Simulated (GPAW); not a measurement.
# Angle-resolved view of monolayer GeSe

Aim: the bands that angle-resolved photoemission would see on monolayer GeSe, and the vacuum level.

Main program and level: GPAW 26.7.0; DFT, PBEsol, PAW datasets of GPAW, plane waves, scalar-relativistic.

The database entry behind the starting cell differs from later determinations by our own check (about 0.3 % short), so it need not match the best structure at ambient conditions.

### 1. The starting structure

It takes space group Pnma (No. 62, orthorhombic). The conventional cell has a = 10.790 Å, b = 3.820 Å, c = 4.380 Å, α = 90.00°, β = 90.00°, γ = 90.00°. Nearest to Se lie 3 Ge at 2.54 to 2.58 Å. Nearest to Ge lie 3 Se at 2.54 to 2.58 Å. Farther neighbours and most contacts between anions are not listed.

Coordinates:

```xyz
8
Lattice="10.7900 0.0000 0.0000 0.0000 3.8200 0.0000 0.0000 0.0000 4.3800" Properties=species:S:1:pos:R:3 pbc="T T T"
Se    1.5969    0.9550    2.2031
Se    6.9919    0.9550    4.3669
Se    3.7981    2.8650    0.0131
Se    9.1931    2.8650    2.1769
Ge    9.4844    0.9550    0.4643
Ge    4.0894    0.9550    1.7257
Ge    6.7006    2.8650    2.6543
Ge    1.3056    2.8650    3.9157
```

### 2. The crystal that the slab is cut from

The crystal itself, as given and without relaxation, is the reference for what the surface changes.

Input file run.py:

```python
import json
import numpy as np
from ase import Atoms
from ase.parallel import paropen
from gpaw import GPAW, PW, FermiDirac, Mixer, MixerDif, setup_paths

setup_paths.insert(0, '.')
atoms = Atoms(['Se', 'Se', 'Se', 'Se', 'Ge', 'Ge', 'Ge', 'Ge'],
              cell=[[10.79, 0.0, 0.0], [0.0, 3.82, 0.0], [0.0, 0.0, 4.38]],
              scaled_positions=[[0.148, 0.25, 0.503], [0.648, 0.25, 0.997], [0.352, 0.75, 0.003], [0.852, 0.75, 0.497], [0.879, 0.25, 0.106], [0.379, 0.25, 0.394], [0.621, 0.75, 0.606], [0.121, 0.75, 0.894]],
              pbc=(True, True, True))
params = dict(mode=PW(420),
              xc='PBEsol',
              kpts={'size': (4, 8, 6), 'gamma': True},
              occupations=FermiDirac(0.02),
              nbands=-12,
              maxiter=200,
              txt='gs.txt')
atoms.calc = calc = GPAW(**params)
atoms.get_potential_energy()
ef = calc.get_fermi_level()
nk, ns = len(calc.get_ibz_k_points()), calc.get_number_of_spins()
out = dict(free=atoms.get_potential_energy(force_consistent=True), ef=ef, nel=calc.get_number_of_electrons(), cell=atoms.cell[:], frac=atoms.get_scaled_positions(wrap=False),
           eig=[[calc.get_eigenvalues(k, s) for k in range(nk)] for s in range(ns)], forces=atoms.get_forces(apply_constraint=False))
out['site_potential'] = calc.get_atomic_electrostatic_potentials()
dense = calc.fixed_density(kpts={'size': (4, 10, 8), 'gamma': True}, txt='dos.txt')
out['eig_dense'] = [[dense.get_eigenvalues(k, s) for k in range(len(dense.get_ibz_k_points()))] for s in range(ns)]
dos = dense.dos(shift_fermi_level=False)
e = ef + np.arange(-30, 12, 0.05)
out['e'], out['dos'] = e - ef, dos.raw_dos(e, width=0.1)
with paropen('out.json', 'w') as f:
    json.dump(out, f, default=lambda a: a.tolist())
```

Command:

```sh
$ gpaw-setup -f PBEsol Se > setup.log
$ gpaw-setup -f PBEsol Ge > setup.log
$ OMP_NUM_THREADS=1 mpirun -n 4 gpaw python run.py > run.log
```

Numbers of over 12 decimals in the logs are rounded to 6 here.

Log:

```text
__  _  _
 | _ |_)|_||  |
 |__||  | ||/\| - 26.7.0

units:  Angstrom and eV
cores:  4
OpenMP: True

Versions:

Paths:

Git-hashes:

OMP_NUM_THREADS: 1

Environment variables:
  GPAW_CPUPY:          False
  GPAW_DEBUG:          False
  GPAW_MPI_BACKEND:    cgpaw
  GPAW_MPI_OPTIONS:    None
  GPAW_NO_C_EXTENSION: False
  GPAW_NO_GPU_MPI:     False
  GPAW_TRACE:          False
  GPAW_USE_GPUS:       False

Input parameters:
  mode=PW(ecut=420.0),
  kpts=MonkhorstPack(size=(4, 8, 6), gamma=True),
  maxiter=200,
  nbands=-12,
  occupations=Occupations(name='fermi-dirac', width=0.02, fixmagmom=False),
  xc=XC(name='PBEsol')

Diagonalizing LCAO Hamiltonian
Converting LCAO to pw mode
   .--------------------------.
  /|  Ge                      |
 * |               Se         |
 | |                      Se  |
 | | Se                       |
 | .--------Ge----------------.
 |/                      Ge  /
 *--------------------------*

Atoms  # Å, Bohr magnetons
|   | symbol |        x |        y |        z |    initial magnetic moments |
|---|--------|----------|----------|----------|-----------------------------|
| 0 |     Se | 1.596920 | 0.955000 | 2.203140 | ( 0.0000,  0.0000,  0.0000) |
| 1 |     Se | 6.991920 | 0.955000 | 4.366860 | ( 0.0000,  0.0000,  0.0000) |
| 2 |     Se | 3.798080 | 2.865000 | 0.013140 | ( 0.0000,  0.0000,  0.0000) |
| 3 |     Se | 9.193080 | 2.865000 | 2.176860 | ( 0.0000,  0.0000,  0.0000) |
| 4 |     Ge | 9.484410 | 0.955000 | 0.464280 | ( 0.0000,  0.0000,  0.0000) |
| 5 |     Ge | 4.089410 | 0.955000 | 1.725720 | ( 0.0000,  0.0000,  0.0000) |
| 6 |     Ge | 6.700590 | 2.865000 | 2.654280 | ( 0.0000,  0.0000,  0.0000) |
| 7 |     Ge | 1.305590 | 2.865000 | 3.915720 | ( 0.0000,  0.0000,  0.0000) |

Unit cell  # Å
| periodic |         x |        y |        z |   lengths |    angles |
|----------|-----------|----------|----------|-----------|-----------|
|      yes | 10.790000 | 0.000000 | 0.000000 | 10.790000 | 90.000000 |
|      yes |  0.000000 | 3.820000 | 0.000000 |  3.820000 | 90.000000 |
|      yes |  0.000000 | 0.000000 | 4.380000 |  4.380000 | 90.000000 |

Number of symmetries: 2
Symmetry operations  # r_c * U_cc + t_c -> r_c
|   | kind |            matrix            |
|---|------|------------------------------|
| 0 |  E   |  1, 0, 0,  0, 1, 0,  0, 0, 1 |
| 1 |  i   | -1, 0, 0,  0,-1, 0,  0, 0,-1 |

BZ-sampling:
  Number of BZ points: 192
  Number of IBZ points: 100

  Monkhorst-Pack size: [4, 8, 6]
  Monkhorst-Pack shift: [0.125, 0.0625, 0.083333]

K-points  # in reciprocal-cell coordinates
|     |                                coordinates |     weight |
|-----|--------------------------------------------|------------|
|   0 | (  0.00000000,   0.00000000,   0.00000000) | 0.00520833 |
|   1 | (  0.00000000,   0.00000000,   0.16666667) | 0.01041667 |
|   2 | (  0.00000000,   0.00000000,   0.33333333) | 0.01041667 |
|   3 | (  0.00000000,   0.00000000,   0.50000000) | 0.00520833 |
|   4 | (  0.00000000,   0.12500000,  -0.33333333) | 0.01041667 |
|   5 | (  0.00000000,   0.12500000,  -0.16666667) | 0.01041667 |
|   6 | (  0.00000000,   0.12500000,   0.00000000) | 0.01041667 |
|   7 | (  0.00000000,   0.12500000,   0.16666667) | 0.01041667 |
|   8 | (  0.00000000,   0.12500000,   0.33333333) | 0.01041667 |
|   9 | (  0.00000000,   0.12500000,   0.50000000) | 0.01041667 |
| ... |                                            |            |
|  99 | (  0.50000000,   0.50000000,   0.50000000) | 0.00520833 |

Plane wave coefficients: 3554
Cutoff: 420.0 eV

Spin-components: 1 (collinear spins)
Bands:           32
Projectors:      40
Spin-degeneracy: 2
Datatype:        complex128

  Storage: CPU
  Wave functions: 181_606_400 bytes (45_401_600 per core)
  Projectors: 153_230_400 bytes (38_307_600 per core)

Parallelization:
  kpt:    4
  domain: 1
  band:   1

Density:
  Valence electrons: 40.0
  Components: 1
  Grid points: [54 20 21]
  Charge: 0.0  # |e|

Potential:
  Grid points: [54 20 21]

species:
  Se:
    name:    Selenium
    Z:       34.0
    valence: 6
    core:    28
    charge:  0.0  # [|e|]
    compensation charges:
      type: gauss
      rc: 0.27  # [Å]
      lmax: 2
    cutoffs:
      filter: 1.77  # [Å]
      core: 2.67  # [Å]
    projectors
    | kind |    occ | energy [eV] | rcut [Å] |
    |------|--------|-------------|----------|
    |   4s |  2.000 |     -17.281 |    0.847 |
    |   4p |  4.000 |      -6.511 |    1.005 |
    |    s |        |       9.930 |    0.847 |
    |    p |        |      20.700 |    1.005 |
    |    d |        |       0.000 |    0.847 |

    Using partial waves for Se as LCAO basis

  Ge:
    name:    Germanium
    Z:       32.0
    valence: 4
    core:    28
    charge:  0.0  # [|e|]
    compensation charges:
      type: gauss
      rc: 0.32  # [Å]
      lmax: 2
    cutoffs:
      filter: 1.77  # [Å]
      core: 3.42  # [Å]
    projectors
    | kind |    occ | energy [eV] | rcut [Å] |
    |------|--------|-------------|----------|
    |   4s |  2.000 |     -11.738 |    1.005 |
    |   4p |  2.000 |      -3.898 |    1.005 |
    |    s |        |      15.473 |    1.005 |
    |    p |        |      23.314 |    1.005 |
    |    d |        |       0.000 |    1.005 |

    Using partial waves for Ge as LCAO basis

Reference energy: -492456.366173  # eV

eigensolver:
  PPCG
  Converge bands: occupied
  niter=2

density mixing:
  MSR1-Mixer
  Pratt-step length: 0.05
  Maximum mixing coefficient: 0.75
  Old densities: 10
  SVD Regularization: 0.005
  Good broyden scale: 1.0
  Trust region scale: 1.0
  Backstep threshold: 4.0
  History deletion threshold: 6.0
  Fourier metric: weight=20.0, sigma=0.015

occupation numbers:
  Fermi-Dirac:
    width: 0.0200  # eV

poisson solver:
  ecut: 3360.0  # eV

xc functional:
  name: PBEsol with 2 nearest neighbor stencil

Initialization done in: 3.167 s

convergence criteria:
- Maximum [total energy] change in last 3 cyles: 0.0005 eV / valence electron
- Maximum integral of absolute [dens]ity change: 0.0001 electrons / valence electron
- Maximum integral of absolute [eigenst]ate change: 4e-08 eV^2 / valence electron
maximum number of iterations: 200

SCF iterations
|iter     |     time |      energy | eigst |  dens |
|---------|----------|-------------|-------|-------|
|iter:   1|       0s |  -37.205951 | -0.55 |       |
|iter:   2|       3s |  -37.150695 | -2.58 | -1.14 |
|iter:   3|       6s |  -36.902043 | -2.52 | -1.17 |
|iter:   4|       9s |  -36.893044 | -3.43 | -1.75 |
|iter:   5|      12s |  -36.892863c| -4.54 | -2.52 |
|iter:   6|      14s |  -36.892975c| -5.12 | -2.93 |
|iter:   7|      17s |  -36.892778c| -5.60 | -3.04 |
|iter:   8|      20s |  -36.892781c| -7.19 | -3.54 |
|iter:   9|      23s |  -36.892781c| -8.10c| -4.14c|

Converged in 9 steps
SCF loop duration: 25.689 s (2.854 s/step)
Energy contributions relative to reference atoms: (reference = -492456.366173)

Energy contributions:
  Kinetic:          56.042384
  Coulomb:         -55.303419
  Zero:             -0.256641
  External:          0.000000
  Xc:              -37.375105
  Entropy:          -0.000000
  Spinorbit:         0.000000
  ----------------------------
  Free energy:     -36.892781
  Extrapolated:    -36.892781

dipole moment: (0.001504, 0.000532, 0.000610)  # |e|*Ang

Fermi level: 6.302
Eigenvalues  # (at kpt = [0.000, 0.000, 0.000])
| band index |      eig [eV] | occ [0-2] |
|------------|---------------|-----------|
|          0 |        -8.664 |     2.000 |
|        ... |               |           |
|         12 |         2.558 |     2.000 |
|         13 |         3.023 |     2.000 |
|         14 |         3.934 |     2.000 |
|         15 |         4.116 |     2.000 |
|         16 |         4.659 |     2.000 |
|         17 |         4.894 |     2.000 |
|         18 |         5.168 |     2.000 |
|         19 |         5.909 |     2.000 |
|         20 |         6.581 |     0.000 |
|         21 |         8.568 |     0.000 |
|         22 |         8.643 |     0.000 |
|         23 |         8.698 |     0.000 |
|         24 |         9.002 |     0.000 |
|         25 |         9.401 |     0.000 |
|         26 |         9.460 |     0.000 |
|         27 |        10.247 |     0.000 |
|        ... |               |           |
|         31 |        12.075 |     0.000 |

Gap: 0.571 eV
Transition (v -> c):
  (s=0, k=2, n=19, [0.00, 0.00, 0.33]) -> (s=0, k=0, n=20, [0.00, 0.00, 0.00])
Direct/indirect transitions are different
Direct gap: 0.671 eV
Transition at: (s=0, k=0, n=19, [0.00, 0.00, 0.00])

Forces  # eV/Ang
|        x |        y |        z |
|----------|----------|----------|
| -0.21507 | -0.00000 | -0.00355 |  # Se   0
| -0.21506 |  0.00000 |  0.00348 |  # Se   1
|  0.21506 | -0.00000 | -0.00348 |  # Se   2
|  0.21507 |  0.00000 |  0.00355 |  # Se   3
|  0.15524 | -0.00000 |  0.00331 |  # Ge   4
|  0.15527 | -0.00000 | -0.00331 |  # Ge   5
| -0.15527 |  0.00000 |  0.00331 |  # Ge   6
| -0.15524 |  0.00000 | -0.00331 |  # Ge   7

Force computation time: 0.319  # s
```

Run time: 58 s. Hardware: 4 MPI ranks of Intel Xeon 6975P-C (Granite Rapids), shared host; 3.8 min of CPU time.

Numbers from this step:

* free energy: -36.89 eV
* Fermi energy: 6.302 eV
* gap from the DOS mesh: 0.6361 eV

The DOS has structure finer than the step of the table below, so its rows give means over 0.5 eV, whole bins alone (the curve runs from -15.8 to 3.01 eV). Peaks (eV: height): -12.79: 9.54, -8.09: 5.30, -3.39: 5.89, -2.69: 6.05, -1.29: 7.16, 1.51: 5.15, 2.81: 6.58.

Table of DOS by E, zero at the valence-band maximum; means over each step:

```tsv
E (eV)	DOS (states/eV/cell)
-15.5	0
-15.0	0.00224
-14.5	0.837
-14.0	2.39
-13.5	3.06
-13.0	6.76
-12.5	2.95
-12.0	6.0e-4
-11.5	0
-11.0	0
-10.5	0
-10.0	0
-9.5	5.6e-4
-9.0	1.03
-8.5	4.15
-8.0	4.42
-7.5	3.05
-7.0	1.48
-6.5	1.05
-6.0	0.611
-5.5	0.643
-5.0	2.78
-4.5	3.72
-4.0	4.47
-3.5	5.19
-3.0	4.63
-2.5	5.35
-2.0	6.08
-1.5	5.87
-1.0	5.00
-0.5	3.74
0.0	0.738
0.5	0.0805
1.0	1.21
1.5	4.06
2.0	4.28
2.5	5.18
```

(Part 1 of 3 ends here.)

[Logs are printed without paths, hosts, clocks, repeated set-up lines and the standing remarks that a program may print on its own settings, such as how far it seeks lower states.]

[Hosts, paths, dates, database ids (printed as entryN), source tags and the programs' standing remarks are cut or masked in the printed files.]

[Maps of the electrostatic potential energy from the unnamed code leave out the sawtooth potential of an applied field or a dipole correction, so their vacuum need not be flat; work functions include it.]
